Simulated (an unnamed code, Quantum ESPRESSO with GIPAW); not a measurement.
# 7Li and 17O NMR of Li2O, calculated

Wanted: NMR shieldings for each site of Li2O.

Solid-state NMR of this phase has given these values. 6Li isotropic shift 2.8 ppm, in “The Effect of Disorder on Endogenous MAS-DNP: Study of Silicate Glasses and Crystals” (Thomas et al., J. Phys. Chem. C (2023); PMC10009812), quoting earlier work. Shifts are on the scales named with the reference lines below.

Calculated with Quantum ESPRESSO with GIPAW 8.0dev (patched build); DFT, PBE, plane-wave PAW (pslibrary 1.0.0 recipes), scalar-relativistic, GIPAW; a patched development version of the program.

Most raw output is cut from this account.

## Step 1: Starting point

It takes space group Fm-3m (No. 225, cubic). The conventional cell has a = 4.610 Å, b = 4.610 Å, c = 4.610 Å, α = 90.00°, β = 90.00°, γ = 90.00°. Nearest to O lie 8 Li at 2.00 Å. Li has 4 O at 2.00 Å nearest. Farther neighbours and most contacts between anions are not listed.

The cell is an entry of the Crystallography Open Database.

## Step 2: Ground state

First the ground state. The response equations take the occupied wavefunctions as exact, so conv_thr is set much tighter than for an energy. No empty states are asked for: the response is solved without them. The mesh has a spacing of 0.40 Å⁻¹ at most. The PAW files were made with ld1.x from the pslibrary 1.0.0 recipes, with GIPAW reconstruction switched on.

The input, scf.in:

```
&control
  calculation = 'scf'
  prefix = 'x'
  outdir = './tmp/'
  pseudo_dir = './'
/
&system
  ibrav = 0
  nat = 3
  ntyp = 2
  ecutwfc = 55
  ecutrho = 330
  nbnd = 6
/
&electrons
  conv_thr = 1.0d-10
  mixing_beta = 0.7
  electron_maxstep = 100
/
ATOMIC_SPECIES
  O 15.999 O.pbe-n-kjpaw_psl.1.0.0-gipaw.UPF
  Li 6.940 Li.pbe-sl-kjpaw_psl.1.0.0-gipaw.UPF
CELL_PARAMETERS angstrom
  0.00000000 2.30500000 2.30500000
  2.30500000 0.00000000 2.30500000
  2.30500000 2.30500000 0.00000000
ATOMIC_POSITIONS crystal
  O 0.00000000 0.00000000 0.00000000
  Li 0.75000000 0.75000000 0.75000000
  Li 0.25000000 0.25000000 0.25000000
K_POINTS automatic
  6 6 6 0 0 0
```

Started as:

```bash
mpirun -np 4 pw.x -nk 4 -in scf.in > scf.out
```

Wall time 7.9 s (4 MPI ranks of Arm Neoverse V1, shared host); peak memory 0.25 GiB.

It converged in 53 cycles to an estimated accuracy of 1e-11 Ry, on 16 irreducible k-points.

## Step 3: Shieldings

A uniform field breaks periodicity, so gipaw.x applies it as a wave of small q and takes the limit. It solves for the first-order states, builds the induced current and gets the field at each nucleus by Biot–Savart; the PAW spheres add what the smooth waves miss near the nuclei. pawproj makes the reconstruction use the PAW data sets' own projectors.

The input, nmr.in:

```
&inputgipaw
  job = 'nmr'
  prefix = 'x'
  tmp_dir = './tmp/'
  restart_mode = 'from_scratch'
  verbosity = 'low'
  q_gipaw = 0.01
  spline_ps = .true.
  conv_threshold = 1.0d-14
  use_nmr_macroscopic_shape = .false.
  pawproj(1) = .true.
  pawproj(2) = .true.
/
```

Started as:

```bash
mpirun -np 4 gipaw.x -in nmr.in > nmr.out
```

It took 24 s on 4 MPI ranks; peak memory 0.2 GiB; 97 s of CPU time.

The f-sum rule is met to 0.0010 of 9.4 (0.01 %). Converged shieldings require that this miss be small, but a small miss does not prove them.

From the symmetric part of each tensor, with principal values σ11 ≤ σ22 ≤ σ33: σ_iso is their mean, the span is σ33 − σ11 and the skew 3(σ_iso − σ22)/span. (gipaw.x prints an anisotropy in another convention.)

```tsv
site	atom no.	atoms in cell	σ_iso (ppm)	span (ppm)	skew
O	1	1	204.3	0.0	-
Li	2	2	77.58	0.00	-
```

The macroscopic shape term is switched off. For a spherical sample the valence susceptibility of this run would add about 6 ppm to every site, a rough estimate, since the susceptibility converges slowly and lacks part of the PAW terms. Differences within the crystal don't depend on it, but shieldings of different compounds can't be compared to better than a few ppm without it.

O and Li sit on cubic site symmetry, where the tensor must be isotropic.

How the isotropic values are made up (ppm). The core part is that of the free atom's core; bare is the current of the smooth valence states; the last two are what the PAW spheres add to the diamagnetic and the paramagnetic current:

```tsv
site	core	bare	reconstruction, dia	reconstruction, para
O	271.1	56.3	17.5	-140.5
Li	0.0	11.7	69.1	-3.2
```

## Step 4: From shieldings to shifts

A shielding is counted from the bare nucleus and a shift from a reference compound, with the opposite sign. Here the reference is a mean over several measured solids, with the slope held at one.

To turn shieldings into shifts, lines fitted to measured solids are used. 7Li: δ = (88.36 − σ), zero at aqueous Li+, fitted to 4 measured values, from Li2S, LiBr, LiCl and LiF, with a scatter of 1.00 ppm r.m.s. (this compound left out), with σ taken with the shape term of a sphere (6.5 ppm here). Kinds of site that fitted badly were split off after the misses were seen, so the scatter is that of the points kept.

Covalently bonded atoms count as neighbours within 1.18 times the sum of their radii. Otherwise a cation's neighbours lie within 1.2 times its shortest bond (1.3 for large cations, each anion's radius taken off where they differ), and an anion's are the cations that count it.

```tsv
site	atom no.	atoms in cell	surroundings	bonds (Å)	δ_iso (ppm)
O	1	1	bound to Li8	1.996	-
Li	2	2	LiO4	1.996	4.32
```

## Step 5: Cost against result

Each row names what was changed: another mesh tests the sampling of the zone; the other centring of the mesh tests the sampling; another cell volume at fixed fractional coordinates shows the pull of bond length; another functional shows how far the paramagnetic term hangs on the exchange-correlation form.

Changes of σ_iso (ppm) against the run above (PBE, cutoffs 55 and 330 Ry, mesh 6×6×6, 2.1 min). Times are CPU times of pw.x and gipaw.x together, on 4 MPI ranks of Arm Neoverse V1, shared host; on a shared host they are rough. A run is marked as doubtful where the f-sum miss passes 0.015 electrons, or that much for each three atoms in larger cells (with Tl, Pb, Hg, Bi or Sn a third of that, or a mesh spacing over 0.26 Å⁻¹), or where the susceptibility is unphysically large.

```tsv
run	CPU time	f-sum miss	O	Li
mesh 8×8×8	3.5 min	3.0e-4	+0.2	+0.00
mesh shifted	3.7 min	3.0e-4	+0.3	+0.00
volume × 0.960	2 min	0.0010	+2.5	-0.44
revPBE	2.2 min	0.0012	+7.1	+0.56
mesh 3×3×3 (marked)	44 s	0.11	-29.5	-0.26
```

The largest move is -29.5 ppm, on O, from mesh 3×3×3.

## Step 6: A bad input

For contrast, the same job on a spoilt input.

Edit nmr.in of step 3 so:

```diff
@@ -1,3 +1,3 @@
 &inputgipaw
-  job = 'nmr'
+  job = 'shielding'
   prefix = 'x'
```

The job ended after 0.84 s (4 MPI ranks; peak memory 0.19 GiB).

The program stopped with an error: Error in routine gipaw_main: wrong or undefined job in input. The fault: an unknown job. 

## Step 7: Calculated and measured

```tsv
quantity	site	measured	calculated	difference
6Li isotropic shift (ppm)	Li	2.8	4.32	+1.52
```

## Step 8: Results

```yaml
7li_shift: 4.32 ppm
17o_shielding_without_shape_term: 204.3 ppm
```

**Reading.** 7Li has one site (LiO4), with isotropic shift 4.32 ppm. Verdict on the shifts: 7Li good, missed by 1.6 ppm at most, 1.5 times the scatter of its line. Going to mesh 8×8×8 changes no isotropic shielding by more than 0.25 ppm, so the main run is converged in that respect. A higher cutoff was not carried through on these files. The largest change with the functional is 7.1 ppm in absolute shielding; part of that drops out once each functional has its own reference line. This build of gipaw.x prints that it is not audited and that its numbers are no references by themselves. It also reports spline_ps as false although the input sets it; why was not traced. pw.x warned of eigenvalues not converged in some cycles of 6 ground-state runs, which then met the threshold.

[Logs are printed without paths, hosts, clocks, repeated set-up lines and the standing remarks that a program may print on its own settings, such as how far it seeks lower states.]

[Hosts, paths, dates, database ids (printed as entryN), source tags and the programs' standing remarks are cut or masked in the printed files.]

[Where no reference line passes its bar on scatter, no shift is given, so a measured shift of this compound may stand uncompared.]
